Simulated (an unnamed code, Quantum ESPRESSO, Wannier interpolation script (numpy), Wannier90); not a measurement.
# Spin Hall response of HfTc, part 2 of 2

Aim: the intrinsic spin Hall conductivity of HfTc and its change with filling.

Quantum ESPRESSO and Wannier90; PBE, plane waves, spinors with spin–orbit coupling; Wannier interpolation.

So far. Step 2 (The state with spin–orbit coupling): The run, held to time reversal, converged; its Fermi energy lies at 17.99 eV on this program's zero.

## 7. Check of the interpolation

Level of this step: PBE plane-wave DFT on spinors with spin-orbit coupling, PseudoDojo norm-conserving fully relativistic potentials; Wannier interpolation (Wannier90).

Before any sum the model is held against the path.

Input file w.win:

```
(the same file with)
geninterp = true
```

Launch:

```
$ OMP_NUM_THREADS=1 postw90.x w > geninterp.out
```

The program printed:

```text
[excerpt: banners, tables of k-points and intermediate centres left out]
                                    SYSTEM
                                    ------
                              Lattice Vectors (Ang)
                    a_1     3.270000   0.000000   0.000000
                    a_2     0.000000   3.270000   0.000000
                    a_3     0.000000   0.000000   3.270000
                   Unit Cell Volume:      34.96578  (Ang^3)
                        Reciprocal-Space Vectors (Ang^-1)
                    b_1     1.921463   0.000000   0.000000
                    b_2     0.000000   1.921463   0.000000
                    b_3     0.000000   0.000000   1.921463
 *----------------------------------------------------------------------------*
 |   Site       Fractional Coordinate          Cartesian Coordinate (Ang)     |
 +----------------------------------------------------------------------------+
 | hf   1   0.00000   0.00000   0.00000   |    0.00000   0.00000   0.00000    |
 | tc   1   0.50000   0.50000   0.50000   |    1.63500   1.63500   1.63500    |
 *----------------------------------------------------------------------------*
 *-------------------------------- POSTW90 -----------------------------------*
 |  Number of Wannier Functions               :                36             |
 |  Number of electrons per state             :                 1             |
 |  Scissor shift applied to conduction bands :             0.000             |
 |  Number of valence bands                   :       not defined             |
 |  Fermi energy (eV)                         :             0.000             |
 |  Output verbosity (1=low, 5=high)          :                 1             |
 |  Timing Level (1=low, 5=high)              :                 1             |
[... cut ...]
 |  Global interpolation k-points defined     :                 F             |
 *----------------------------------------------------------------------------*
 *----------------------------------------------------------------------------*
 *------------------------Generic Band Interpolation--------------------------*
 |  Compute Properties at given k-points      :                 T             |
 |  Calculate band gradients                  :                 F             |
 |  Write data into a single file             :                 T             |
 *----------------------------------------------------------------------------*
 *---------------------------------- K-MESH ----------------------------------*
 +----------------------------------------------------------------------------+
 |                    Distance to Nearest-Neighbour Shells                    |
 |                    ------------------------------------                    |
 |          Shell             Distance (Ang^-1)          Multiplicity         |
 |          -----             -----------------          ------------         |
 +----------------------------------------------------------------------------+
 | The b-vectors are chosen automatically                                     |
 | The following shells are used:                       1                     |
 +----------------------------------------------------------------------------+
 |                        Shell   # Nearest-Neighbours                        |
 |                        -----   --------------------                        |
 |                          1               6                                 |
 +----------------------------------------------------------------------------+
 | Completeness relation is fully satisfied [Eq. (B1), PRB 56, 12847 (1997)]  |
 +----------------------------------------------------------------------------+
 |                  b_k Vectors (Ang^-1) and Weights (Ang^2)                  |
 |                  ----------------------------------------                  |
 |            No.         b_k(x)      b_k(y)      b_k(z)        w_b           |
 |            ---        --------------------------------     --------        |
 +----------------------------------------------------------------------------+
 |                           b_k Directions (Ang^-1)                          |
 |                           -----------------------                          |
 |            No.           x           y           z                         |
 |            ---        --------------------------------                     |
 +----------------------------------------------------------------------------+
 Reading restart information from file w.chk :
 written on   at 21:07:54 ... done
 *---------------------------------------------------------------------------*
 |                      Generic Band Interpolation routines                  |
 *---------------------------------------------------------------------------*
 |                                All done.                                  |
 *---------------------------------------------------------------------------*
 *===========================================================================*
 *===========================================================================*
 All done: postw90 exiting
```

Wannier model against the run's bands. Electronic bands along the path, in eV, zero at the Fermi level; # counts the bands kept:

| point | #7 | #8 | #9 | #10 | #11 | #12 | #13 | #14 |
| --- | --- | --- | --- | --- | --- | --- | --- | --- |
| Γ | -0.20 | -0.20 | -0.20 | -0.20 | 0.00 | 0.00 | 3.67 | 3.67 |
| halfway | -0.34 | -0.34 | -0.19 | -0.19 | 0.27 | 0.27 | 1.97 | 1.97 |
| X | -0.40 | -0.40 | -0.16 | -0.16 | 0.05 | 0.05 | 0.76 | 0.76 |
| halfway | -1.01 | -1.01 | -0.93 | -0.93 | 0.00 | 0.00 | 2.11 | 2.11 |
| M | -1.82 | -1.82 | 1.77 | 1.77 | 1.81 | 1.81 | 2.31 | 2.31 |
| halfway | -1.05 | -1.05 | -0.62 | -0.62 | 0.06 | 0.06 | 2.26 | 2.26 |
| Γ | -0.20 | -0.20 | -0.20 | -0.20 | 0.00 | 0.00 | 3.67 | 3.67 |
| halfway | -1.51 | -1.51 | -1.36 | -1.36 | -1.32 | -1.32 | 3.40 | 3.40 |
| R | -0.78 | -0.78 | -0.69 | -0.69 | -0.69 | -0.69 | 1.91 | 1.91 |
| halfway | -1.63 | -1.63 | -1.00 | -1.00 | -0.14 | -0.14 | 2.29 | 2.29 |
| X | -0.40 | -0.40 | -0.16 | -0.16 | 0.05 | 0.05 | 0.76 | 0.76 |

The same for DFT:

| point | #7 | #8 | #9 | #10 | #11 | #12 | #13 | #14 |
| --- | --- | --- | --- | --- | --- | --- | --- | --- |
| Γ | -0.20 | -0.20 | -0.20 | -0.20 | 0.00 | 0.00 | 3.45 | 3.45 |
| X | -0.40 | -0.40 | -0.16 | -0.16 | 0.05 | 0.05 | 0.76 | 0.76 |
| M | -1.82 | -1.82 | 1.77 | 1.77 | 1.81 | 1.81 | 2.31 | 2.31 |
| Γ | -0.20 | -0.20 | -0.20 | -0.20 | 0.00 | 0.00 | 3.45 | 3.45 |
| R | -0.78 | -0.78 | -0.69 | -0.69 | -0.69 | -0.69 | 1.91 | 1.91 |
| X | -0.40 | -0.40 | -0.16 | -0.16 | 0.05 | 0.05 | 0.76 | 0.76 |

Numbers from this step:

```yaml
miss_along_the_path_near_the_fermi_energy_r_m_s: 0.0228 eV
miss_along_the_path_near_the_fermi_energy_largest: 0.1317 eV
```

## 8. Sums over the zone

The spin Berry curvature peaks sharply where spin–orbit coupling splits states near the Fermi energy, so the sum is repeated on finer meshes, and a temperature smooths the occupation step.

A script takes Wannier90's subspace and gauge as they are, with no iterations of its own, and reads the exact spin matrices. Pairs of states closer than 0.02 eV are damped in the spin and orbital sums (the key broadening serves the optics alone). Meshes are rounded to multiples of the Wannier mesh, and the results are averaged over the point group, which imposes its zeros and equalities. 

Input file berry.in:

```
seed = w
model = wannier90
reduce_mesh = true
fermi_energy = 17.98806
temperature = 300
threads = 2
electrons = 11
meshes = 24 24 24  52 52 52  76 76 76
outer_window = 10.98 59.36
frozen_window = 10.98 20.99
broadening = 0.1
```

Launch:

```
$ python berry.py berry.in
```

The program printed:

```text
Wannier interpolation of Berry-phase quantities

 bands 74, functions 36, k-points 64 (4 4 4), neighbours 6
 states in the outer window: 66 to 72; frozen: 12 to 20
 subspace: Omega_I = 33.6613 A^2 [...]; least singular value of the projections 3.56e-02; [...]; share on the trial orbitals 0.9668
 total spread 56.9615 A^2
   n      centre (A)                     spread (A^2)
   1    0.0000    0.0000    0.0000     2.2775
   2    0.0000    0.0000    0.0000     2.2775
   3    0.0000    0.0000    0.0000     2.3801
   4    0.0000    0.0000    0.0000     2.3801
   5    0.0000    0.0000    0.0000     2.3802
   6    0.0000    0.0000    0.0000     2.3802
[...]
sums are averaged over 96 operations of the point group (48 with time reversal)
 Fermi level of the model for 11 electrons at 300 K: 18.0382 eV (+50 meV from the typed one)
 model ready after 6 s

 anomalous Hall conductivity at the Fermi level (S/cm)
   mesh            T = 0: yz          zx          xy    |  T: yz          zx          xy       seconds   points summed
   24   24   24          0.0         0.0         0.0  |         0.0         0.0         0.0      18.5     13824
   52   52   52          0.0         0.0         0.0  |         0.0         0.0         0.0       7.3      5376
   76   76   76          0.0         0.0         0.0  |         0.0         0.0         0.0      18.9     14080
 mesh 24 24 24: spin Hall z:xy x:yz y:zx     -63.5     -63.5     -63.5; orbital    3042.5    3042.5    3042.5; Nernst   0.000   0.000   0.000
 mesh 52 52 52: spin Hall z:xy x:yz y:zx     -65.3     -65.3     -65.3; orbital    3048.4    3048.4    3048.4; Nernst   0.000   0.000   0.000
 mesh 76 76 76: spin Hall z:xy x:yz y:zx     -65.2     -65.2     -65.2; orbital    3047.8    3047.8    3047.8; Nernst   0.000   0.000   0.000
 largest part removed by the averaging on the shifted mesh 24 24 24 (noise of model and mesh): ahc 0, shc 6, ohc 12

 at the Fermi level, T = 300 K: states below 10.999, density of states 1.551 /eV a cell
[...]
plasma energies xx yy zz (eV):    7.286    7.286    7.286
[...]
spin Hall conductivity ((hbar/e) S/cm); rows current, columns field
   x         0.0        0.0        0.0
             0.0        0.0      -65.2
             0.0       65.2        0.0
   y         0.0        0.0       65.2
             0.0        0.0        0.0
           -65.2        0.0        0.0
   z         0.0      -65.2        0.0
            65.2        0.0        0.0
             0.0        0.0        0.0
 orbital (atom-centred) Hall conductivity ((hbar/e) S/cm); rows current, columns field
   x         0.0        0.0        0.0
             0.0        0.0     3047.8
             0.0    -3047.8        0.0
   y         0.0        0.0    -3047.8
             0.0        0.0        0.0
          3047.8        0.0        0.0
   z         0.0     3047.8        0.0
         -3047.8        0.0        0.0
             0.0        0.0        0.0
[...]
done after 50 s
```

It took 51 s on 2 threads; peak memory 0.35 GiB; 99 s of CPU time.

Counting electrons on the dense mesh moves the Fermi energy by +50 meV from the typed one; the mesh and smearing of the self-consistent run and the miss of the model all enter. All sums of the script use the moved value.

The model follows the run's bands within 1.5 eV of the Fermi energy to 23 meV r.m.s. and 132 meV at worst, inside the 50 and 400 meV that were set as limits.

On the meshes from coarse to fine the spin Hall component z:xy at 300 K reads -64, -65 and -65 (hbar/e) S/cm. The last step changes it by under 1 %, so at the Fermi energy the sum has settled for this model.

T = 300 K, mesh [76, 76, 76]. Table of spin Hall conductivity, z:xy = x:yz = y:zx by shift of the Fermi energy, zero at the neutral filling:

| shift of the Fermi energy (eV) | spin Hall conductivity, z:xy = x:yz = y:zx ((hbar/e) S/cm) |
| --- | --- |
| -1.50 | -68.2 |
| -1.40 | -173 |
| -1.35 | -208 |
| -1.25 | -342 |
| -1.20 | -378 |
| -1.10 | -463 |
| -1.00 | -571 |
| -0.95 | -469 |
| -0.85 | 7.9 |
| -0.75 | 474 |
| -0.70 | 609 |
| -0.60 | 674 |
| -0.55 | 651 |
| -0.45 | 408 |
| -0.35 | 72.9 |
| -0.30 | -12.9 |
| -0.20 | -73.4 |
| -0.10 | -90.6 |
| -0.05 | -85.1 |
| 0.00 | -65.2 |
| 0.05 | -43.6 |
| 0.10 | -27.5 |
| 0.20 | -2.6 |
| 0.30 | 25.3 |
| 0.35 | 41.4 |
| 0.45 | 75.5 |
| 0.55 | 93.7 |
| 0.60 | 87.5 |
| 0.70 | 77.6 |
| 0.75 | 77.8 |
| 0.85 | 82 |
| 0.95 | 88.1 |
| 1.00 | 91.6 |
| 1.10 | 99.2 |
| 1.20 | 108 |
| 1.25 | 113 |
| 1.35 | 125 |
| 1.40 | 132 |
| 1.50 | 152 |

Lorentzian half width 0.1 eV; sound only where both levels lie in the frozen window. Interband conductivity, Re xx = Re yy = Re zz against photon energy:

photon energy (eV), interband conductivity, Re xx = Re yy = Re zz (S/cm) and a bar:
```
    0.000        879 
    0.200       1599 ###
    0.400       2529 ######
    0.600       3211 ########
    0.800       4013 ###########
    1.000       2351 #####
    1.200       1604 ###
    1.400       1617 ###
    1.600       1902 ####
    1.800       2425 #####
    2.000       3407 #########
    2.200       5669 #################
    2.400       7691 ########################
    2.600       7670 ########################
    2.800       7219 ######################
    3.000       6871 #####################
    3.200       7084 ######################
    3.400       7541 ########################
    3.600       8028 #########################
    3.800       8803 ############################
    4.000       9262 ##############################
    4.200       9368 ##############################
    4.400       9176 #############################
    4.600       8309 ##########################
    4.800       7899 #########################
    5.000       8498 ###########################
    5.200       8164 ##########################
    5.400       7300 #######################
    5.600       6685 #####################
    5.800       6136 ###################
    6.000       5991 ##################
```

## 9. Spin Hall conductivity by postw90

postw90 gives one component by its own formula, as a check of size and sign.

Input file w.win:

```
(the same file with)
berry = true
berry_task = shc
shc_method = qiao
berry_kmesh = 12 12 12
shc_alpha = 1
shc_beta = 2
shc_gamma = 3
kubo_adpt_smr = false
kubo_smr_fixed_en_width = 0.02
fermi_energy_min = 16.9881
fermi_energy_max = 18.9881
fermi_energy_step = 0.1
```

Launch:

```
$ OMP_NUM_THREADS=1 mpirun -n 2 postw90.x w > shc.out
```

The program printed:

```text
[excerpt: banners, tables of k-points and intermediate centres left out]
                                    SYSTEM
                                    ------
                              Lattice Vectors (Ang)
                    a_1     3.270000   0.000000   0.000000
                    a_2     0.000000   3.270000   0.000000
                    a_3     0.000000   0.000000   3.270000
                   Unit Cell Volume:      34.96578  (Ang^3)
                        Reciprocal-Space Vectors (Ang^-1)
                    b_1     1.921463   0.000000   0.000000
                    b_2     0.000000   1.921463   0.000000
                    b_3     0.000000   0.000000   1.921463
 *----------------------------------------------------------------------------*
 |   Site       Fractional Coordinate          Cartesian Coordinate (Ang)     |
 +----------------------------------------------------------------------------+
 | hf   1   0.00000   0.00000   0.00000   |    0.00000   0.00000   0.00000    |
 | tc   1   0.50000   0.50000   0.50000   |    1.63500   1.63500   1.63500    |
 *----------------------------------------------------------------------------*
 *-------------------------------- POSTW90 -----------------------------------*
 |  Number of Wannier Functions               :                36             |
 |  Number of electrons per state             :                 1             |
 |  Scissor shift applied to conduction bands :             0.000             |
 |  Number of valence bands                   :       not defined             |
 |  Fermi energy     :      21 steps from   16.988 to   18.988 eV             |
 |  Output verbosity (1=low, 5=high)          :                 1             |
 |  Timing Level (1=low, 5=high)              :                 1             |
[... cut ...]
 +----------------------------------------------------------------------------+
 | Completeness relation is fully satisfied [Eq. (B1), PRB 56, 12847 (1997)]  |
 +----------------------------------------------------------------------------+
 |                  b_k Vectors (Ang^-1) and Weights (Ang^2)                  |
 |                  ----------------------------------------                  |
 |            No.         b_k(x)      b_k(y)      b_k(z)        w_b           |
 |            ---        --------------------------------     --------        |
 +----------------------------------------------------------------------------+
 |                           b_k Directions (Ang^-1)                          |
 |                           -----------------------                          |
 |            No.           x           y           z                         |
 |            ---        --------------------------------                     |
 +----------------------------------------------------------------------------+
 Reading restart information from file w.chk :
 written on   at 21:07:54 ... done
 Reading overlaps from w.mmn in get_AA_R
 Reading spin matrices from w.spn in get_SS_R : Created
 Reading spin matrices from w.spn in get_SHC_R : Created
 Reading overlaps from w.mmn in get_SHC_R
 Properties calculated in module  b e r r y
   * Spin Hall Conductivity
     Qiao's SHC (Phys.Rev.B 98.214402)
     Fermi energy scan
 Calculation started
 Interpolation grid: 12 12 12
 Using fixed smearing
       fixed smearing width    0.020 eV
 Output data files related to Spin Hall conductivity:
   * w-shc-fermiscan.dat
 All done: postw90 exiting
```

Hardware: 2 MPI ranks.

T = 0 K, mesh [12, 12, 12]. Table of spin Hall conductivity, z:xy by shift of the Fermi energy, zero at the Fermi energy typed for the model:

| shift of the Fermi energy (eV) | spin Hall conductivity, z:xy ((hbar/e) S/cm) |
| --- | --- |
| -1.000 | -2503 |
| -0.900 | -484 |
| -0.800 | -2103 |
| -0.700 | 725 |
| -0.600 | 716 |
| -0.500 | 162 |
| -0.400 | 589 |
| -0.300 | 206 |
| -0.200 | -105 |
| -0.100 | 27.4 |
| 0.000 | 34 |
| 0.100 | 66.3 |
| 0.200 | 67.7 |
| 0.300 | 30.3 |
| 0.400 | 37.4 |
| 0.500 | 123 |
| 0.600 | 143 |
| 0.700 | 146 |
| 0.800 | 145 |
| 0.900 | 117 |
| 1.000 | 111 |

The scan is centred on the Fermi energy typed for the model. At zero temperature and on this coarse mesh it is a rough check: at zero shift it gives 34, and the dense sum at 300 K gave -65.2 for this component, at a Fermi energy moved by +50 meV.

## 10. Size in conductance quanta

The volume an atom is 17.48 Å³, and its cube root, d = 2.60 Å, serves as a length scale. One conductance quantum over that length gives (e²/h)/d = 3.874×10⁻⁵ S / 2.60×10⁻⁸ cm = 1490 S/cm. The computed -65 (ħ/e) × S/cm is -0.04 of that. For a sample with a resistivity of 50 μΩ cm (σ = 2×10⁴ S/cm, a value assumed for the example) the spin Hall angle, θ = (2e/ħ) σ_s/σ, would be 2 × -65/20000 = -0.65 %; authors who leave out the factor 2 quote half of that.

## 11. Outcome

| Item | Value |
| --- | --- |
| spin Hall conductivity z:xy (spin:current,field) at 300 K | -65 (hbar/e) S/cm |
| Wannier functions | 36, miss along the path 23 meV r.m.s. near the Fermi energy |

What this shows: The spin Hall conductivity z:xy is -65 (hbar/e) S/cm, a small value. Within ±1.0 eV this spin Hall component is largest in size, about 674, with the Fermi energy shifted by -0.60 eV, and it changes sign in that range; away from zero shift the mesh wasn't checked. Only the intrinsic part is computed; wherever there are carriers, scattering adds side-jump and skew parts of either sign.

[Logs and program files are shortened in this print: banners, set-up blocks, solver, clock and traceback lines can be left out without a mark of their own.]

[Logs are printed without paths, hosts, clocks, repeated set-up lines and the standing remarks that a program may print on its own settings, such as how far it seeks lower states.]

[Hosts, paths, dates, database ids (printed as entryN), source tags and the programs' standing remarks are cut or masked in the printed files.]

[Where a cell is said to come from a database of computed structures, the database is the Materials Project.]

[Lattice constants of own cells that a recipe calls measured were typed without a cited source.]

[This study's Quantum ESPRESSO runs used version 7.5.]
